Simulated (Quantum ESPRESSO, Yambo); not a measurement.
An input for Yambo 5.3.0 (ZrS2 (P-3m1)):

```
HF_and_locXC
gw0
dyson
ppa
em1d
rim_cut
RandQpts= 1000000
RandGvec= 1 RL
EXXRLvcs= 58 Ry
VXCRLvcs= 232 Ry
Chimod= "HARTREE"
% BndsRnXp
 1 | 196 |
%
NGsBlkXp= 8 Ry
% LongDrXp
 1 | 1 | 1 |
%
% GbndRnge
 1 | 196 |
%
DysSolver= "n"
ExtendOut
PPAPntXp= 27.21138 eV
% QPkrange
 1 | 1 | 21 | 28 |
 12 | 12 | 21 | 28 |
%
```

```sh
OMP_NUM_THREADS=1 mpirun -n 4 yambo -F gw4.in -J gw4 -C gw4 > gw4.log
```

The stored states that it reads are on a 6×6×4 mesh. The structure is trigonal, space group P-3m1 (No. 164). Conventional cell: a = 3.691 Å, b = 3.691 Å, c = 6.041 Å, α = 90.00°, β = 90.00°, γ = 120.00°. Zr has 6 S at 2.57 Å nearest. S has 3 Zr at 2.57 Å nearest. Farther neighbours and most contacts between anions are not listed.

Q: How long will it take on 4 MPI ranks of AMD EPYC 7R43, shared host, and how much memory?

It took 16 min; on shared hardware allow 8.1 min to 32 min. Peak host memory was 4.9 GiB.

The screening grows as filled bands × empty bands × pairs of k points, times the square of the screening basis for the matrix.

[Paths, hosts, dates, memory and timing lines, banners, echoed tables and standing remarks are left out of the program output.]

[Logs are printed without paths, hosts, clocks, repeated set-up lines and the standing remarks that a program may print on its own settings, such as how far it seeks lower states.]

[Runs of the session that timed out or met a known fault of the program may be left out.]

[Hosts, paths, dates, database ids (printed as entryN), source tags and the programs' standing remarks are cut or masked in the printed files.]

[This study's Quantum ESPRESSO runs used version 7.5.]
